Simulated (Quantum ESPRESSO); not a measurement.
# AlAs (F-43m): potentials for phonons, part 2 of 3

Wanted: the same phonon run on AlAs (F-43m) at several levels.

Quantum ESPRESSO 7.5; DFT LDA, scalar-relativistic, plane waves, PseudoDojo norm-conserving pseudopotentials.

So far. Step 2 (A probe with smearing): A gap of 1.3 eV opens on this mesh, so the crystal is taken as an insulator; the start stands at -1.5 GPa. Step 4 (Ground state): The cell stands at -0.062 GPa, close enough for phonons. The relaxed cell has a = 5.623 Å (conventional setting).

## 5. Linear response at Γ

At q = 0 one unit cell holds all displacements; symmetry groups them into irreducible representations that are solved one by one. The response to a field gives ε∞ and the Born charges, which polar modes need.

Contents of ph.in:

```
phonons
&INPUTPH
  prefix = 'x'
  outdir = './tmp'
  fildyn = 'g.dyn'
  tr2_ph = 1.0d-18
  epsil  = .true.
/
0.000000000000 0.000000000000 0.000000000000
```

Launch:

```sh
$ OMP_NUM_THREADS=1 mpirun -n 8 ph.x -nk 8 -in ph.in > ph.out
```

What it wrote:

```text
[banners, grids, parts of the stress and lines that vanish by symmetry left out]
[banner, memory and clock lines left out]
Program PHONON v.7.5

     ./tmp/x.save/

     IMPORTANT: XC functional enforced from input :
     Exchange-correlation= PW
                           (   1   4   0   0   0   0   0)
     Any further DFT definition will be discarded
     Please, verify this is what you really want

     G-vector sticks info

     Reading collected, re-writing distributed wavefunctions in ./tmp/

     Number and degeneracy of irreps per q-point
       N         xq(1)         xq(2)         xq(3)   N irreps
       1   0.000000000   0.000000000   0.000000000       2
        3   3

     Calculation of q =    0.0000000   0.0000000   0.0000000

     phonons

     bravais-lattice index     =            0
     lattice parameter (alat)  =       7.5133  a.u.
     unit-cell volume          =     299.8946 (a.u.)^3
     number of atoms/cell      =            2
     number of atomic types    =            2
     kinetic-energy cut-off    =      80.0000  Ry
     charge density cut-off    =     320.0000  Ry
     convergence threshold     =      1.0E-18
     beta                      =       0.7000
     number of iterations used =            4
     Exchange-correlation= PW
                           (   1   4   0   0   0   0   0)

     celldm(1)=    7.51325  celldm(2)=    0.00000  celldm(3)=    0.00000
     celldm(4)=    0.00000  celldm(5)=    0.00000  celldm(6)=    0.00000

     crystal axes: (cart. coord. in units of alat)
               a(1) = ( -0.7071  0.0000  0.7071 )
               a(2) = (  0.0000  0.7071  0.7071 )
               a(3) = ( -0.7071  0.7071  0.0000 )

     reciprocal axes: (cart. coord. in units 2 pi/alat)
               b(1) = ( -0.7071 -0.7071  0.7071 )
               b(2) = (  0.7071  0.7071  0.7071 )
               b(3) = ( -0.7071  0.7071 -0.7071 )

     Atoms inside the unit cell:

     Cartesian axes

     site n.  atom      mass           positions (alat units)
        1  Al     26.9815   tau(    1) = (    0.00000    0.00000    0.00000  )
        2  As     74.9216   tau(    2) = (   -0.35355    0.35355    0.35355  )

     Computing dynamical matrix for
                    q = (   0.0000000   0.0000000   0.0000000 )

     25 Sym.Ops. (with q -> -q+G )

     G cutoff =  457.5578  (  29003 G-vectors)     FFT grid: ( 45, 45, 45)
     number of k points=    72
                       cart. coord. in units 2pi/alat
        k(    1) = (   0.0000000   0.0000000   0.0000000), wk =   0.0011574
        k(    2) = (  -0.0589256   0.0589256  -0.0589256), wk =   0.0092593
        k(    3) = (  -0.1178511   0.1178511  -0.1178511), wk =   0.0092593
        [... further k-points left out ...]

     PseudoPot. # 1 for Al read from file:
     ./pseudo/Al.upf
     Pseudo is Norm-conserving + core correction, Zval =  3.0
     Using radial grid of 1854 points,  6 beta functions with:
                l(1) =   0
                l(2) =   0
                l(3) =   1
                l(4) =   1
                l(5) =   2
                l(6) =   2

     PseudoPot. # 2 for As read from file:
     ./pseudo/As.upf
     Pseudo is Norm-conserving + core correction, Zval = 15.0
     Using radial grid of 1326 points,  6 beta functions with:
                l(1) =   0
                l(2) =   0
                l(3) =   1
                l(4) =   1
                l(5) =   2
                l(6) =   2

     Mode symmetry, T_d (-43m)  point group:

     Electric field:
     Dielectric constant
     Born effective charges as d Force / d E

     Atomic displacements:
     There are    2 irreducible representations

     Representation     1      3 modes -  To be done

     Representation     2      3 modes -  To be done

     Alpha used in Ewald sum =   2.8000

     Electric Fields Calculation

      iter #   1   av.it.:   8.2
      thresh= 1.000E-02 alpha_mix =  0.700 |ddv_scf|^2 =  2.043E-07

      iter #   2   av.it.:  14.9
      thresh= 4.520E-05 alpha_mix =  0.700 |ddv_scf|^2 =  1.725E-08

      iter #   3   av.it.:  15.7
      thresh= 1.313E-05 alpha_mix =  0.700 |ddv_scf|^2 =  5.978E-10

      iter #   4   av.it.:  15.5
      thresh= 2.445E-06 alpha_mix =  0.700 |ddv_scf|^2 =  7.394E-12

      iter #   5   av.it.:  15.1
      thresh= 2.719E-07 alpha_mix =  0.700 |ddv_scf|^2 =  2.387E-14

      iter #   6   av.it.:  14.2
      thresh= 1.545E-08 alpha_mix =  0.700 |ddv_scf|^2 =  6.052E-16

      iter #   7   av.it.:  15.4
      thresh= 2.460E-09 alpha_mix =  0.700 |ddv_scf|^2 =  3.617E-18

      iter #   8   av.it.:  15.5
      thresh= 1.902E-10 alpha_mix =  0.700 |ddv_scf|^2 =  4.429E-20

     End of electric fields calculation

          Dielectric constant in cartesian axis

          (       9.449543992      -0.000000000      -0.000000000 )
          (      -0.000000000       9.449543992       0.000000000 )
          (      -0.000000000       0.000000000       9.449543992 )

          Effective charges (d Force / dE) in cartesian axis without acoustic sum rule applied (asr)

           atom    1  Al    Mean Z*:        2.12958
      Ex  (        2.12958        0.00000        0.00000 )
      Ey  (       -0.00000        2.12958        0.00000 )
      Ez  (        0.00000        0.00000        2.12958 )
           atom    2  As    Mean Z*:       -2.13634
      Ex  (       -2.13634        0.00000        0.00000 )
      Ey  (        0.00000       -2.13634        0.00000 )
      Ez  (        0.00000        0.00000       -2.13634 )

          Effective charges Sum: Mean:       -0.00676
             -0.00676        0.00000        0.00000
              0.00000       -0.00676        0.00000
              0.00000        0.00000       -0.00676

          Effective charges (d Force / dE) in cartesian axis with asr applied:
           atom    1  Al    Mean Z*:        2.13296
      E*x (        2.13296       -0.00000       -0.00000 )
      E*y (       -0.00000        2.13296       -0.00000 )
      E*z (       -0.00000       -0.00000        2.13296 )
           atom    2  As    Mean Z*:       -2.13296
      E*x (       -2.13296        0.00000        0.00000 )
      E*y (        0.00000       -2.13296        0.00000 )
      E*z (        0.00000        0.00000       -2.13296 )

     Representation #   1 modes #   1   2   3

     Self-consistent Calculation

      iter #   1   av.it.:  10.9
      thresh= 1.000E-02 alpha_mix =  0.700 |ddv_scf|^2 =  4.339E-06

      iter #   2   av.it.:  15.9
      thresh= 2.083E-04 alpha_mix =  0.700 |ddv_scf|^2 =  1.071E-06

      iter #   3   av.it.:  15.4
      thresh= 1.035E-04 alpha_mix =  0.700 |ddv_scf|^2 =  6.362E-10

      iter #   4   av.it.:  13.7
      thresh= 2.522E-06 alpha_mix =  0.700 |ddv_scf|^2 =  3.387E-12

      iter #   5   av.it.:  14.6
      thresh= 1.840E-07 alpha_mix =  0.700 |ddv_scf|^2 =  9.150E-14

      iter #   6   av.it.:  14.1
      thresh= 3.025E-08 alpha_mix =  0.700 |ddv_scf|^2 =  9.144E-16

      iter #   7   av.it.:  14.9
      thresh= 3.024E-09 alpha_mix =  0.700 |ddv_scf|^2 =  1.714E-17

      iter #   8   av.it.:  14.3
      thresh= 4.140E-10 alpha_mix =  0.700 |ddv_scf|^2 =  9.817E-19

     End of self-consistent calculation

     Convergence has been achieved

     Representation #   2 modes #   4   5   6

     Self-consistent Calculation

      iter #   1   av.it.:   5.1
      thresh= 1.000E-02 alpha_mix =  0.700 |ddv_scf|^2 =  1.699E-09

      iter #   2   av.it.:  15.0
      thresh= 4.122E-06 alpha_mix =  0.700 |ddv_scf|^2 =  1.093E-10

      iter #   3   av.it.:  15.8
      thresh= 1.045E-06 alpha_mix =  0.700 |ddv_scf|^2 =  1.622E-11

      iter #   4   av.it.:  15.6
      thresh= 4.027E-07 alpha_mix =  0.700 |ddv_scf|^2 =  3.840E-13

      iter #   5   av.it.:  15.2
      thresh= 6.197E-08 alpha_mix =  0.700 |ddv_scf|^2 =  1.492E-15

      iter #   6   av.it.:  15.3
      thresh= 3.862E-09 alpha_mix =  0.700 |ddv_scf|^2 =  2.312E-17

      iter #   7   av.it.:  15.0
      thresh= 4.808E-10 alpha_mix =  0.700 |ddv_scf|^2 =  5.965E-19

     End of self-consistent calculation

     Convergence has been achieved

     Number of q in the star =    1
     List of q in the star:
          1   0.000000000   0.000000000   0.000000000

          Dielectric constant in cartesian axis

          (       9.449543992      -0.000000000      -0.000000000 )
          (      -0.000000000       9.449543992       0.000000000 )
          (      -0.000000000       0.000000000       9.449543992 )

          Effective charges (d Force / dE) in cartesian axis without acoustic sum rule applied (asr)

           atom    1  Al    Mean Z*:        2.12958
      Ex  (        2.12958        0.00000        0.00000 )
      Ey  (       -0.00000        2.12958        0.00000 )
      Ez  (        0.00000        0.00000        2.12958 )
           atom    2  As    Mean Z*:       -2.13634
      Ex  (       -2.13634        0.00000        0.00000 )
      Ey  (        0.00000       -2.13634        0.00000 )
      Ez  (        0.00000        0.00000       -2.13634 )

          Effective charges Sum: Mean:       -0.00676
             -0.00676        0.00000        0.00000
              0.00000       -0.00676        0.00000
              0.00000        0.00000       -0.00676

          Effective charges (d Force / dE) in cartesian axis with asr applied:
           atom    1  Al    Mean Z*:        2.13296
      E*x (        2.13296       -0.00000       -0.00000 )
      E*y (       -0.00000        2.13296       -0.00000 )
      E*z (       -0.00000       -0.00000        2.13296 )
           atom    2  As    Mean Z*:       -2.13296
      E*x (       -2.13296        0.00000        0.00000 )
      E*y (        0.00000       -2.13296        0.00000 )
      E*z (        0.00000        0.00000       -2.13296 )

     Diagonalizing the dynamical matrix

     q = (    0.000000000   0.000000000   0.000000000 )

 **************************************************************************
     freq (    1) =       0.123482 [THz] =       4.118913 [cm-1]
     freq (    2) =       0.123482 [THz] =       4.118913 [cm-1]
     freq (    3) =       0.123482 [THz] =       4.118913 [cm-1]
     freq (    4) =      10.769297 [THz] =     359.225071 [cm-1]
     freq (    5) =      10.769297 [THz] =     359.225071 [cm-1]
     freq (    6) =      10.769297 [THz] =     359.225071 [cm-1]
 **************************************************************************

     Mode symmetry, T_d (-43m)  point group:

     freq (   1-   3) =          4.1  [cm-1]   --> T_2  G_15 P_4   I+R
     freq (   4-   6) =        359.2  [cm-1]   --> T_2  G_15 P_4   I+R
```

The job ended after 3.8 min (8 MPI ranks of Intel Xeon at 2.70GHz, shared host).

Read from the output:

| Item | Value |
| --- | --- |
| miss of the charge sum rule | 0.006760 e |
| largest acoustic frequency at the zone centre before the sum rule | 4.12 cm⁻¹ |
| highest optical zone-centre mode (no LO-TO term) | 359.2 cm⁻¹ |
| lowest optical zone-centre mode | 359.2 cm⁻¹ |
| mean high-frequency dielectric constant | 9.450 |
| largest Born charge in size (third of the trace) | 2.136 e |

Born charge (rows field, columns displacement), before the sum rule (e), principal values of the symmetric part by kind of site:

```csv
atom,atoms with these values,low,middle,high,mean
Al1,1,2.13,2.13,2.13,2.13
As2,1,-2.14,-2.14,-2.14,-2.14
```

In full for As2:

```
-2.14  0.00  0.00
 0.00 -2.14  0.00
 0.00  0.00 -2.14
```

High-frequency dielectric tensor:

```
9.45 0.00 0.00
0.00 9.45 0.00
0.00 0.00 9.45
```

The acoustic modes at Γ come out as far as 4.1 cm⁻¹ from zero, where they should vanish, a small numerical error; the Born charges miss their sum rule by 0.0068 e, which is good.

## 6. Zone-centre analysis

A rigid shift of the crystal must cost nothing, but grids and finite bases break this; the acoustic sum rule is imposed before the matrix is diagonalised again. With Born charges the intensities follow, and the static dielectric tensor.

Contents of dynmat.in:

```
&INPUT
  fildyn = 'g.dyn'
  asr    = 'simple'
  fileig = 'dynmat.eig'
  lperm  = .true.
/
```

Launch:

```sh
$ dynmat.x -in dynmat.in > dynmat.out
```

What it wrote:

```text
[banner, memory and clock lines left out]
Program DYNMAT v.7.5

     Reading Dynamical Matrix from file g.dyn
     ...Force constants read
     ...epsilon and Z* read
     A direction for q was not specified:TO-LO splitting will be absent

     Polarizability (A^3 units)
     multiply by 0.262019 for Clausius-Mossotti correction
        29.881017   -0.000000   -0.000000
        -0.000000   29.881017    0.000000
        -0.000000    0.000000   29.881017

     IR activities are in (D/A)^2/amu units

# mode   [cm-1]    [THz]      IR
    1      0.00    0.0000    0.0000
    2      0.00    0.0000    0.0000
    3      0.00    0.0000    0.0000
    4    359.21   10.7689    5.2911
    5    359.21   10.7689    5.2911
    6    359.21   10.7689    5.2911

Electronic dielectric permittivity tensor (relative, adimensional)
         9.449544   -0.000000   -0.000000
        -0.000000    9.449544    0.000000
        -0.000000    0.000000    9.449544

 ... with zone-center polar mode contributions
        11.417538    0.000000    0.000000
         0.000000   11.417538    0.000000
         0.000000    0.000000   11.417538
```

Elapsed: 0.72 s, on 1 thread.

Numbers from this step:

- mean static dielectric constant: 11.42

Unit eigenvectors of the mass-weighted matrix after the sum rule; no LO-TO term. The modes at Γ (shares of kinetic energy by element, %):

```csv
mode,frequency (cm⁻¹),symmetry,Al %,As %
1,0.0,acoustic,26,74
2,0.0,acoustic,26,74
3,0.0,acoustic,26,74
4,359.2,T2,74,26
5,359.2,T2,74,26
6,359.2,T2,74,26
```

Displacements in mode 4 (359.2 cm⁻¹), the largest set to 1:
```
Al1  0.00  1.00  0.00
As2  0.00 -0.36  0.00
```

Degenerate modes summed, no LO-TO term. Lines of the infrared spectrum (strongest = 100):

```csv
position (cm⁻¹),lines merged,label,"IR intensity, relative"
359,3,T2,100
```

Static dielectric tensor (ions relaxed, fixed cell):

```
11.42  0.00  0.00
 0.00 11.42  0.00
 0.00  0.00 11.42
```

The rule moves no optical mode by more than 0.1 cm⁻¹.

## 7. The LO-TO splitting (1 0 0)

A longitudinal polar mode sets up a macroscopic field that stiffens it; the term hangs on the direction from which q goes to zero.

Contents of dynmat.in:

```
&INPUT
  fildyn = 'g.dyn'
  asr    = 'simple'
  fileig = 'dynmat.eig'
  q(1)   = 1.0
  q(2)   = 0.0
  q(3)   = 0.0
/
```

Launch:

```sh
$ dynmat.x -in dynmat.in > dynmat.out
```

What it wrote:

```text
[banner, memory and clock lines left out]
Program DYNMAT v.7.5

     Reading Dynamical Matrix from file g.dyn
     ...Force constants read
     ...epsilon and Z* read

     Polarizability (A^3 units)
     multiply by 0.262019 for Clausius-Mossotti correction
        29.881017   -0.000000   -0.000000
        -0.000000   29.881017    0.000000
        -0.000000    0.000000   29.881017

     IR activities are in (D/A)^2/amu units

# mode   [cm-1]    [THz]      IR
    1     -0.00   -0.0000    0.0000
    2      0.00    0.0000    0.0000
    3      0.00    0.0000    0.0000
    4    359.21   10.7689    5.2911
    5    359.21   10.7689    5.2911
    6    394.85   11.8373    5.2911
```

It took 0.75 s on 1 thread.

This step gave:

```
highest mode moved by the LO-TO term : 394.9 cm⁻¹
```

Zone-centre frequencies as printed; negative means imaginary. Modes:

```csv
mode,frequency (cm⁻¹)
1,0
2,0
3,0
4,359.2
5,359.2
6,394.9
```

The field moves one mode, from 359 to 395 cm⁻¹; the others stay.

## 8. Relaxing the cell and atoms, LDA, JTH PAW

Each level has its own equilibrium cell, and frequencies belong to that cell.

The potential files change with the level, under the same file names as before.

This step: DFT LDA, scalar-relativistic, plane waves, JTH PAW pseudopotentials (Quantum ESPRESSO 7.5).

Contents of relax.in:

```
&CONTROL
  calculation   = 'vc-relax'
  prefix        = 'x'
  outdir        = './tmp'
  pseudo_dir    = './pseudo'
  tprnfor       = .true.
  tstress       = .true.
  forc_conv_thr = 2.0d-05
  etot_conv_thr = 1.0d-07
  nstep         = 40
/
&SYSTEM
  ibrav       = 0
  nat         = 2
  ntyp        = 2
  ecutwfc     = 40.0
  ecutrho     = 200.0
  occupations = 'fixed'
  nbnd        = 11
/
&ELECTRONS
  conv_thr         = 1.0d-11
  mixing_beta      = 0.7
  electron_maxstep = 100
/
&IONS
/
&CELL
  press_conv_thr = 0.2
/
ATOMIC_SPECIES
 Al     26.9815  Al.upf
 As     74.9216  As.upf
CELL_PARAMETERS angstrom
    -2.811344032    0.000000000    2.811344032
     0.000000000    2.811344032    2.811344032
    -2.811344032    2.811344032    0.000000000
ATOMIC_POSITIONS crystal
 Al     0.000000000   0.000000000   0.000000000
 As     0.250000000   0.250000000   0.250000000
K_POINTS automatic
 10 10 10 0 0 0
```

Launch:

```sh
$ OMP_NUM_THREADS=1 mpirun -n 8 pw.x -nk 8 -in relax.in > relax.out
```

What it wrote:

```text
[banners, grids, parts of the stress and lines that vanish by symmetry left out]
[banner, memory and clock lines left out]
Program PWSCF v.7.5

[...]
kinetic-energy cutoff     =      40.0000  Ry
     charge density cutoff     =     200.0000  Ry
     scf convergence threshold =      1.0E-11
[...]
energy convergence thresh.=      1.0E-07
     force convergence thresh. =      2.0E-05
     press convergence thresh. =      2.0E-01
     Exchange-correlation= SLA PW NOGX NOGC
                           (   1   4   0   0   0   0   0)
[...]
24 Sym. Ops. (no inversion) found
[...]
number of k points=    47
[...]
End of self-consistent calculation
[...]
highest occupied, lowest unoccupied level (ev):     6.3576    7.6764
!    total energy              =    -388.46908976 Ry
[...]
convergence has been achieved in   9 iterations
[...]
kinetic-energy cutoff     =      40.0000  Ry
     charge density cutoff     =     200.0000  Ry
     scf convergence threshold =      1.0E-13
[...]
press convergence thresh. =      2.0E-01
     Exchange-correlation= SLA PW NOGX NOGC
                           (   1   4   0   0   0   0   0)
[...]
24 Sym. Ops. (no inversion) found
[...]
number of k points=    47
[...]
End of self-consistent calculation
[...]
highest occupied, lowest unoccupied level (ev):     6.3349    7.6571
!    total energy              =    -388.46909355 Ry
[...]
convergence has been achieved in  11 iterations
[...]
atom    1 type  1   force =    -0.00000000   -0.00000000   -0.00000000
     atom    2 type  2   force =    -0.00000000   -0.00000000   -0.00000000
     Total force =     0.000000     Total SCF correction =     0.000000
[...]
total   stress  (Ry/bohr**3)                   (kbar)     P=       -0.01
[...]
XML data file, charge density, pseudopotentials, collected wavefunctions
```

Elapsed: 13 s, on 8 MPI ranks.

Little changed from the start: no atom moved by 0.005 Å and no cell edge by 0.1 %.

This step gave:

| Item | Value |
| --- | --- |
| volume per atom | 22.27 Å³ |
| pressure | -0.001 GPa |

The volume changes by +0.2 % from the cell with which this run began.

## 9. Ground state, LDA, JTH PAW

Contents of scf.in:

```
&CONTROL
  calculation = 'scf'
  prefix      = 'x'
  outdir      = './tmp'
  pseudo_dir  = './pseudo'
  tprnfor     = .true.
  tstress     = .true.
/
&SYSTEM
  ibrav       = 0
  nat         = 2
  ntyp        = 2
  ecutwfc     = 40.0
  ecutrho     = 200.0
  occupations = 'fixed'
  nbnd        = 11
/
&ELECTRONS
  conv_thr         = 1.0d-12
  mixing_beta      = 0.7
  electron_maxstep = 100
/
ATOMIC_SPECIES
 Al     26.9815  Al.upf
 As     74.9216  As.upf
CELL_PARAMETERS angstrom
    -2.813259272    0.000000000    2.813259272
     0.000000000    2.813259272    2.813259272
    -2.813259272    2.813259272    0.000000000
ATOMIC_POSITIONS crystal
 Al     0.000000000   0.000000000   0.000000000
 As     0.250000000   0.250000000   0.250000000
K_POINTS automatic
 12 12 12 0 0 0
```

Launch:

```sh
$ OMP_NUM_THREADS=1 mpirun -n 8 pw.x -nk 8 -in scf.in > scf.out
```

What it wrote:

```text
[banners, grids, parts of the stress and lines that vanish by symmetry left out]
[banner, memory and clock lines left out]
Program PWSCF v.7.5

[...]
kinetic-energy cutoff     =      40.0000  Ry
     charge density cutoff     =     200.0000  Ry
     scf convergence threshold =      1.0E-12
[...]
Exchange-correlation= SLA PW NOGX NOGC
                           (   1   4   0   0   0   0   0)
[...]
24 Sym. Ops. (no inversion) found
[...]
number of k points=    72
[...]
End of self-consistent calculation
[...]
highest occupied, lowest unoccupied level (ev):     6.3347    7.6571
!    total energy              =    -388.46911201 Ry
[...]
convergence has been achieved in  10 iterations
[...]
atom    1 type  1   force =    -0.00000000   -0.00000000    0.00000000
     atom    2 type  2   force =    -0.00000000   -0.00000000    0.00000000
     Total force =     0.000000     Total SCF correction =     0.000000
[...]
total   stress  (Ry/bohr**3)                   (kbar)     P=        0.00
[...]
XML data file, charge density, pseudopotentials, collected wavefunctions
```

Wall time 4.3 s (8 MPI ranks); 32 s of CPU time.

Numbers from this step:

```yaml
pressure: 0 GPa
```

(Continued in part 3 of 3.)

[Host names and launcher messages were left out of these logs when they were recorded.]

[Logs are printed without paths, hosts, clocks, repeated set-up lines and the standing remarks that a program may print on its own settings, such as how far it seeks lower states.]

[Hosts, paths, dates, database ids (printed as entryN), source tags and the programs' standing remarks are cut or masked in the printed files.]
